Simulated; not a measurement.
# Effective band structure of Mg with Al on a Mg site

Wanted: the spectral function A(k,E) of Mg with Al on a Mg site along the parent's path.

Method: DFT, r2SCAN, plane-wave PAW, default files, scalar-relativistic.

This is a report of a sequence of runs, with most program output left out.

### Step 1. The host crystal

Symmetry: P6_3/mmc, No. 194, hexagonal system. Conventional cell: a = 3.209 Å, b = 3.209 Å, c = 5.210 Å, α = 90.00°, β = 90.00°, γ = 120.00°. Nearest to Mg lie 12 Mg at 3.20 to 3.21 Å.

### Step 2. The host crystal

The perfect host is the reference for the supercell.

input.yaml

```yaml
crystal:
  lattice:
    - [3.2093, 0.0, 0.0]
    - [-1.60465, 2.7793353284, 0.0]
    - [0.0, 0.0, 5.2103]
  atoms:
    - { symbol: Mg, position: [0.6666666667, 0.3333333333, 0.75] }
    - { symbol: Mg, position: [0.3333333333, 0.6666666667, 0.25] }
kpoints:
  mp_grid: { grid: [18, 18, 8] }
  band_path:
    path:
      - [0.0, 0.0, 0.0]
      - [0.5, 0.0, 0.0]
      - [0.333333, 0.333333, 0.0]
      - [0.0, 0.0, 0.0]
      - [0.0, 0.0, 0.5]
      - [0.5, 0.0, 0.5]
      - [0.333333, 0.333333, 0.5]
    npoints: 11
scf:
  occupations: { method: fermi_dirac, width: 0.05 }
  n_extra_bands: 12
hamiltonian:
  xc: r2scan
  pseudopotentials: { kind: paw }
output:
  forces: true
  stress: true
  dos:
    projected: true
    de: 0.05
    e_range: [-30, 12]
    nscf_kmesh: { grid: [18, 18, 12] }
  fatbands: true
```

Command:

```sh
> dft run input.yaml --threads 4 --pin off --max-ram 12288MiB --backend cpu --events-out ev --progress --plain --runs-dir out
```

Wall time 7.1 s (4 threads of Intel Xeon Platinum 8488C (Sapphire Rapids), shared host); peak memory 0.6 GiB.

Numbers from this step:

```
free energy                                    : -3852.8125 eV
energy at zero smearing                        : -3852.8095 eV
smearing term TS                               : 0.005984 eV
Fermi energy                                   : 5.570 eV
symmetry operations                            : 24
pressure                                       : -1.104 GPa
zero of energy                                 : Fermi level
share of occupied states in no projected shell : 0.294 of the occupied states in the window
DOS at the Fermi level                         : 0.6526 states/eV/cell
```

The electronic bands at the labelled points (eV, zero at the Fermi level; # counts the bands kept):

```tsv
point	#1	#2	#3	#4	#5	#6
Γ	-7.33	-1.87	-1.18	11.61	11.61	11.77
0.45 of the way	-6.25	-0.88	-0.18	4.73	8.64	8.87
M	-2.33	-2.17	2.81	3.11	3.56	4.00
0.45 of the way	-2.00	-1.84	2.91	3.13	3.45	3.85
K	-0.76	-0.57	-0.57	4.38	4.38	4.59
0.45 of the way	-5.28	0.04	0.64	3.60	4.27	8.54
Γ	-7.33	-1.87	-1.18	11.61	11.61	11.77
0.45 of the way	-7.02	-3.85	1.33	9.95	11.84	11.84
A	-5.85	-5.85	5.36	5.36	12.36	12.36
0.45 of the way	-4.79	-4.79	5.56	5.56	6.72	6.72
L	-1.22	-1.22	-0.38	-0.38	8.47	8.47
0.45 of the way	-0.90	-0.90	-0.05	-0.05	4.95	4.95
H	0.18	0.18	0.62	0.62	1.85	1.85
```

Of the projections kept (Mg s, not projected), the largest for each band there; the rest of the weight can lie on other orbitals:

```tsv
point	#1	#2	#3	#4	#5	#6
Γ	Mg s 1.00	not projected 1.00	Mg s 0.98	not projected 1.00	not projected 1.00	not projected 1.00
M	Mg s 0.57	Mg s 0.88	not projected 1.00	not projected 1.00	not projected 0.90	not projected 0.75
K	not projected 1.00	Mg s 0.68	Mg s 0.68	not projected 1.00	not projected 1.00	not projected 1.00
Γ	Mg s 1.00	not projected 1.00	Mg s 0.98	not projected 1.00	not projected 1.00	not projected 1.00
A	Mg s 0.99	Mg s 0.99	not projected 0.99	not projected 0.99	not projected 1.00	not projected 1.00
L	not projected 0.98	not projected 0.98	Mg s 0.91	Mg s 0.91	not projected 1.00	not projected 1.00
```

The DOS has structure finer than the step of the table below, so its rows give means over 1 eV, whole bins alone (the curve runs from -8.78 to 11.9 eV). Peaks (eV: height): total -1.2: 0.936, 0.7: 1.05, 3.8: 1.18, 11.7: 1.48; Mg 3s -2.7: 0.543, 0.6: 0.351, 2.3: 0.196; Mg 3p* -1.2: 0.575, 11.7: 1.46.

* holds the states left over by the projection beside any projected weight of its own. DOS against E, zero at the Fermi level; means over each step; values in states/eV/cell:

```tsv
E (eV)	total	Mg 3s	Mg 3p*
-8	0	0	0
-7	0.138	0.137	2.5e-4
-6	0.329	0.327	0.00240
-5	0.446	0.435	0.0109
-4	0.543	0.506	0.0372
-3	0.642	0.532	0.110
-2	0.731	0.455	0.276
-1	0.810	0.311	0.499
0	0.688	0.248	0.439
1	0.982	0.261	0.721
2	0.873	0.148	0.725
3	0.982	0.149	0.833
4	1.07	0.114	0.958
5	1.03	0.0617	0.973
6	1.05	0.0685	0.984
7	1.20	0.0726	1.13
8	1.24	0.0427	1.19
9	1.26	0.0272	1.23
10	1.31	0.0278	1.28
11	1.39	0.0180	1.37
```

The spectra weight each projected shell by its atomic cross section (Dirac–Hartree–Slater) and angular factor, for linear light with the analyser at 10° from the polarisation. Broadening, on top of any smearing of the DOS itself: a Gaussian of 0.45 eV and a Lorentzian of 0.1 eV plus 0.05 times the binding energy (full widths), Fermi edge at 300 K. Curves are cut 10 eV under the photon energy, above any shell that the free atom's threshold puts out of reach, or at the lower edge of the window: 8.8 eV at 21.2 eV, 8.8 eV at 150 eV, 8.8 eV at 1486.7 eV and 8.8 eV at 5950 eV. Dipole terms alone, which is rough above 3 keV; no background, satellites or final-state effects.

Share of each shell in the spectrum's area (%), by photon energy:

```tsv
shell	21.2 eV	150 eV	1486.7 eV	5950 eV
Mg 3s	96.3	85.9	98.2	99.6
Mg 3p*	3.7	14.1	1.8	0.4
```

At the Fermi level the DOS is 0.65 states/eV a cell.

### Step 3. Relaxation

System of this step: Mg15Al. The cell holds 16 atoms: 15 Mg and 1 Al. Cell: a = 7.619 Å, b = 7.619 Å, c = 8.267 Å, α = 64.5°, β = 115.5°, γ = 86.3°. It derives from Mg. How the cell was made: dopant; site: Mg; dopant: Al. Nearest the centre at fractional (0.333, 0.833, 0.250): Al11 at 0.00 Å, Mg1 at 3.20 Å, Mg2 at 3.20 Å, Mg6 at 3.20 Å, Mg5 at 3.20 Å, Mg3 at 3.20 Å, Mg4 at 3.20 Å, Mg10 at 3.21 Å.

Atoms near a foreign or missing neighbour move off the ideal sites, so they are relaxed first.

input.yaml

```yaml
crystal:
  lattice:
    - [-4.81395, 2.7793353284, 5.2103]
    - [-4.81395, 2.7793353284, -5.2103]
    - [-3.2093, -5.5586706568, -5.2103]
  atoms:
    - { symbol: Mg, position: [0.7916666666, 0.5416666667, 0.5] }
    - { symbol: Mg, position: [0.2916666667, 0.0416666666, 0.5] }
    - { symbol: Mg, position: [0.4166666667, 0.4166666666, 0.25] }
    - { symbol: Mg, position: [0.9166666666, 0.9166666667, 0.25] }
    - { symbol: Mg, position: [0.0416666666, 0.2916666666, 0.0] }
    - { symbol: Mg, position: [0.5416666667, 0.7916666666, 0.0] }
    - { symbol: Mg, position: [0.6666666667, 0.1666666666, 0.75] }
    - { symbol: Mg, position: [0.1666666666, 0.6666666666, 0.75] }
    - { symbol: Mg, position: [0.7083333333, 0.9583333334, 0.5] }
    - { symbol: Mg, position: [0.2083333334, 0.4583333334, 0.5] }
    - { symbol: Al, position: [0.3333333334, 0.8333333333, 0.25] }
    - { symbol: Mg, position: [0.8333333334, 0.3333333334, 0.25] }
    - { symbol: Mg, position: [0.9583333334, 0.7083333333, 0.0] }
    - { symbol: Mg, position: [0.4583333334, 0.2083333333, 0.0] }
    - { symbol: Mg, position: [0.5833333333, 0.5833333333, 0.75] }
    - { symbol: Mg, position: [0.0833333334, 0.0833333333, 0.75] }
kpoints:
  mp_grid: { grid: [6, 6, 6] }
scf:
  occupations: { method: fermi_dirac, width: 0.05 }
  n_extra_bands: 18
hamiltonian:
  xc: r2scan
  pseudopotentials: { kind: paw }
output:
  forces: true
relax:
  f_tol: 0.04
  max_steps: 40
```

Run time: 69 s. Hardware: 4 threads; peak memory 2.6 GiB.

This run has no spin polarisation although its electron count is odd.

Relaxation path:

```tsv
step	energy less that of the first step (eV)	largest force component (eV/Å)
1	0.0000	0.1378
2	-0.0322	0.0156
```

The run keeps the 4 symmetry operations that it works with, so distortions that break them were not tested.

The atoms that moved most (Å):

```tsv
atom	dx	dy	dz	length
Mg4	-0.031	0.018	0.039	0.053
Mg3	-0.031	0.018	-0.039	0.053
Mg9	0.038	0.008	0.000	0.039
Mg14	0.012	-0.037	0.000	0.039
Mg16	-0.008	-0.032	0.000	0.033
Mg15	0.024	0.023	0.000	0.033
Mg13	-0.026	0.015	0.000	0.030
Mg10	-0.026	0.015	0.000	0.030
```

The relaxed structure:

```cif
data_structure
_symmetry_space_group_name_H-M 'P 1'
_symmetry_Int_Tables_number 1
_cell_length_a 7.6188
_cell_length_b 7.6188
_cell_length_c 8.2671
_cell_angle_alpha 64.469
_cell_angle_beta 115.531
_cell_angle_gamma 86.294
_cell_volume 371.80
loop_
_atom_site_label
_atom_site_type_symbol
_atom_site_fract_x
_atom_site_fract_y
_atom_site_fract_z
_atom_site_occupancy
Mg1 Mg 0.78777 0.54428 0.49780 1
Mg2 Mg 0.29208 0.03997 0.49780 1
Mg3 Mg 0.41618 0.42359 0.25000 1
Mg4 Mg 0.92359 0.91618 0.25000 1
Mg5 Mg 0.04428 0.28777 0.00220 1
Mg6 Mg 0.53997 0.79208 0.00220 1
Mg7 Mg 0.66509 0.16509 0.75000 1
Mg8 Mg 0.16509 0.66509 0.75000 1
Mg9 Mg 0.70373 0.95778 0.49595 1
Mg10 Mg 0.21099 0.46105 0.49994 1
Al11 Al 0.33349 0.83349 0.25000 1
Mg12 Mg 0.83392 0.33392 0.25000 1
Mg13 Mg 0.96105 0.71099 0.00006 1
Mg14 Mg 0.45778 0.20373 0.00405 1
Mg15 Mg 0.58002 0.58495 0.74507 1
Mg16 Mg 0.08495 0.08002 0.75493 1
```

Numbers from this step:

* free energy: -29436.2676 eV
* energy at zero smearing: -29436.2427 eV
* smearing term TS: 0.04982 eV
* Fermi energy: 5.561 eV
* symmetry operations: 4

The relaxation ends 2.0 meV an atom lower, with a largest force component of 0.016 eV/Å.

### Step 4. Effective bands

The supercell folds the bands of 8 small cells together. Projecting each state on the small cell's wave vectors undoes that and gives the initial-state part of what angle-resolved photoemission maps, without matrix elements.

input.yaml

```yaml
crystal:
  lattice:
    - [-4.81395, 2.7793353284, 5.2103]
    - [-4.81395, 2.7793353284, -5.2103]
    - [-3.2093, -5.5586706568, -5.2103]
  atoms:
    - { symbol: Mg, position: [0.7877683563, 0.5442833838, 0.4978011884] }
    - { symbol: Mg, position: [0.2920845722, 0.0399671679, 0.4978011884] }
    - { symbol: Mg, position: [0.4161845712, 0.4235937706, 0.25] }
    - { symbol: Mg, position: [0.9235937706, 0.9161845712, 0.25] }
    - { symbol: Mg, position: [0.0442833838, 0.2877683563, 0.0021988116] }
    - { symbol: Mg, position: [0.5399671679, 0.7920845722, 0.0021988116] }
    - { symbol: Mg, position: [0.6650937385, 0.1650937385, 0.75] }
    - { symbol: Mg, position: [0.1650937385, 0.6650937385, 0.75] }
    - { symbol: Mg, position: [0.7037333786, 0.9577832329, 0.4959501456] }
    - { symbol: Mg, position: [0.2109926795, 0.4610505525, 0.499942127] }
    - { symbol: Al, position: [0.333487994, 0.833487994, 0.25] }
    - { symbol: Mg, position: [0.8339161335, 0.3339161335, 0.25] }
    - { symbol: Mg, position: [0.9610505525, 0.7109926795, 5.7873e-05] }
    - { symbol: Mg, position: [0.4577832329, 0.2037333786, 0.0040498544] }
    - { symbol: Mg, position: [0.5800199188, 0.5849468112, 0.7450731075] }
    - { symbol: Mg, position: [0.0849468112, 0.0800199188, 0.7549268925] }
kpoints:
  mp_grid: { grid: [6, 6, 6] }
scf:
  occupations: { method: fermi_dirac, width: 0.05 }
  n_extra_bands: 19
hamiltonian:
  xc: r2scan
  pseudopotentials: { kind: paw }
output:
  forces: true
  stress: true
  dos:
    projected: true
    de: 0.05
    e_range: [-30, 12]
    method: { smearing: { sigma: 0.1, scheme: gaussian } }
  eigenstates:
    kpoints:
      - [0.0, 0.0, 0.0]
      - [-0.05, -0.05, -0.1]
      - [-0.1, -0.1, -0.2]
      - [-0.15, -0.15, -0.3]
      - [-0.2, -0.2, -0.4]
      - [-0.25, -0.25, -0.5]
      # [... 38 more points ...]
      - [0.41666667, 0.41666667, 0.22222333]
      - [0.5, -0.5, 0.166668]
    e_range: [-9.0, 4.0]
    unfold: { supercell_matrix: [[-1, 1, 1], [-1, 1, -1], [-2, -2, -1]] }
```

The job ended after 87 s (4 threads; peak memory 3.1 GiB; 5.7 min of CPU time).

Numbers from this step:

```
pressure                                       : -1.899 GPa
share of occupied states in no projected shell : 0.2307 of the occupied states in the window
DOS at the Fermi level                         : 6.057 states/eV/cell
```

A(k,E), total over k along the path and E. Zero: Fermi level.

Ten even steps from '0' (0.00 eV⁻¹) to '9' (2.53 eV⁻¹), each cell a mean:
```
000100589612210000100004000030
000011687102320000100001000030
000012323002200000000003200023
000023200101300000100000100015
000013000201500000100000500013
000141000104430000000000110148
000251000124132002000000142579
002422000052033101000000047674
334301100360004430000000047831
443001113621002441000000055200
320000366101000131000000131000
000000331001000001000000410000
000001100001000001000002300000
000001000000200000100004100000
000002000000100000100043000000
000020000000110000111340000000
000110000000010000135520000000
000200000000012000033100000000
001100000000001100222000000000
232000000000001323200000000000
210000000000000022000000000000
000000000000000000000000000000
```
Columns: k along the path (Å⁻¹) from 0 to 5.47 (not evenly spaced); rows upwards: E (eV) from -8.7 to 3.7.

Peaks of A(k,E) at the labelled points: for each region the eleven nearest the zero at most, each over 6 % of that point's highest, less those above the energy where the solved bands run out; weight and spread sum the levels within three half widths or 0.3 eV, so near peaks share levels. Peaks of the spectral function:

```tsv
point	weight on	E (eV)	A (1/eV)	weight near the peak	rms spread of levels (eV)
Γ	total	-7.66	1.518	0.952	0
Γ	total	-4.94	0.128	0.067	0
Γ	total	-2.04	1.681	0.983	0.025
Γ	total	-1.36	1.649	0.958	0
M	total	-2.56	2.139	1.928	0.156
M	total	3.02	2.4	2.479	0.25
M	total	3.36	2.176	3.169	0.383
K	total	-0.82	3.485	2.752	0.115
A	total	-6.62	1.162	0.644	0
A	total	-5.94	1.735	1.333	0.219
A	total	-5.48	0.795	1.334	0.219
L	total	-1.28	2.299	2.189	0.253
L	total	-0.44	2.766	1.891	0.186
H	total	0.1	3.312	3.839	0.249
H	total	0.44	3.247	3.839	0.249
H	total	1.44	1.918	1.842	0.189
H	total	1.78	1.985	1.842	0.189
```

The DOS has structure finer than the step of the table below, so its rows give means over 0.5 eV, whole bins alone (the curve runs from -9.38 to 3.62 eV). Peaks (eV: height): total -1.18: 8.80, 0.53: 9.57, 1.93: 8.79, 2.92: 10.0; Mg 3s -4.47: 3.83, -3.98: 3.80, -3.27: 4.36, -2.27: 4.13; Mg 3p* -0.28: 4.46, 0.53: 5.43, 1.82: 6.47, 2.92: 8.24; Al 3p -3.38: 0.774, -2.27: 1.09, -1.18: 1.10, 0.53: 0.674; Al 3s -6.88: 1.01, -5.67: 0.405, -5.28: 0.497.

* holds the states left over by the projection beside any projected weight of its own. Table of DOS by E, zero at the Fermi level; means over each step; values in states/eV/cell:

```tsv
E (eV)	total	Mg 3s	Mg 3p*	Al 3p	Al 3s
-8.5	0	0	0	0	0
-8.0	0.00805	0.00676	1.4e-5	1.1e-5	0.00126
-7.5	0.947	0.768	0.00241	0.00473	0.172
-7.0	2.65	1.87	0.0152	0.0142	0.757
-6.5	1.01	0.792	0.00673	0.0418	0.171
-6.0	3.10	2.59	0.0294	0.208	0.276
-5.5	3.22	2.61	0.0537	0.228	0.319
-5.0	3.70	3.05	0.0940	0.287	0.262
-4.5	4.14	3.33	0.165	0.436	0.204
-4.0	4.30	3.31	0.260	0.522	0.205
-3.5	5.13	3.78	0.484	0.661	0.205
-3.0	4.81	3.32	0.658	0.663	0.169
-2.5	5.88	3.63	1.24	0.842	0.167
-2.0	5.96	3.21	1.69	0.924	0.133
-1.5	6.15	2.59	2.59	0.876	0.0952
-1.0	6.57	2.35	3.35	0.768	0.109
-0.5	5.63	1.89	3.14	0.500	0.100
0.0	6.14	2.34	3.24	0.453	0.108
0.5	7.75	2.67	4.45	0.541	0.0899
1.0	6.53	1.55	4.57	0.381	0.0398
1.5	7.18	1.38	5.35	0.408	0.0470
2.0	8.01	1.63	5.96	0.351	0.0665
2.5	6.70	1.28	5.12	0.263	0.0353
3.0	8.63	1.30	6.99	0.305	0.0372
```

This run's widths, added to any smearing of the DOS itself: Gaussian 0.35 eV, Lorentzian 0.1 eV plus 0.08 an eV of depth. Intensity against binding energy, zero at the Fermi level; values in % of the maximum within 13 eV:

```tsv
binding energy (eV)	21.2 eV	100 eV	400 eV	1486.7 eV	5414.7 eV
-1.0	2.39	2.50	2.43	2.36	2.31
-0.5	4.41	4.82	4.52	4.28	4.17
0.0	36.0	41.9	37.5	34.2	32.9
0.5	61.5	75.7	65.7	58.3	55.6
1.0	73.7	89.7	78.7	70.2	67.0
1.5	80.9	92.9	84.8	77.9	75.0
2.0	91.3	95.2	92.7	89.6	87.6
2.5	98.0	95.4	97.2	97.2	96.1
3.0	94.6	87.6	92.4	94.6	94.3
3.5	97.6	87.3	94.3	98.2	98.3
4.0	91.1	79.5	87.5	92.3	92.8
4.5	87.0	74.1	83.0	88.5	89.4
5.0	79.4	66.3	75.6	81.7	82.9
5.5	72.3	60.0	69.1	75.4	76.8
6.0	62.0	51.1	59.3	65.0	66.4
6.5	44.7	37.1	43.7	48.6	50.0
7.0	45.3	37.8	45.3	51.1	53.1
7.5	26.8	22.1	26.5	29.8	30.9
8.0	10.6	8.74	10.4	11.6	12.0
8.5	5.16	4.31	5.05	5.61	5.77
9.0	3.22	2.71	3.15	3.47	3.57
```

[end of part 1 of 2]

[Logs are printed without paths, hosts, clocks, repeated set-up lines and the standing remarks that a program may print on its own settings, such as how far it seeks lower states.]

[Hosts, paths, dates, database ids (printed as entryN), source tags and the programs' standing remarks are cut or masked in the printed files.]

[Maps of the electrostatic potential energy from the program leave out the sawtooth potential of an applied field or a dipole correction, so their vacuum need not be flat; work functions include it.]
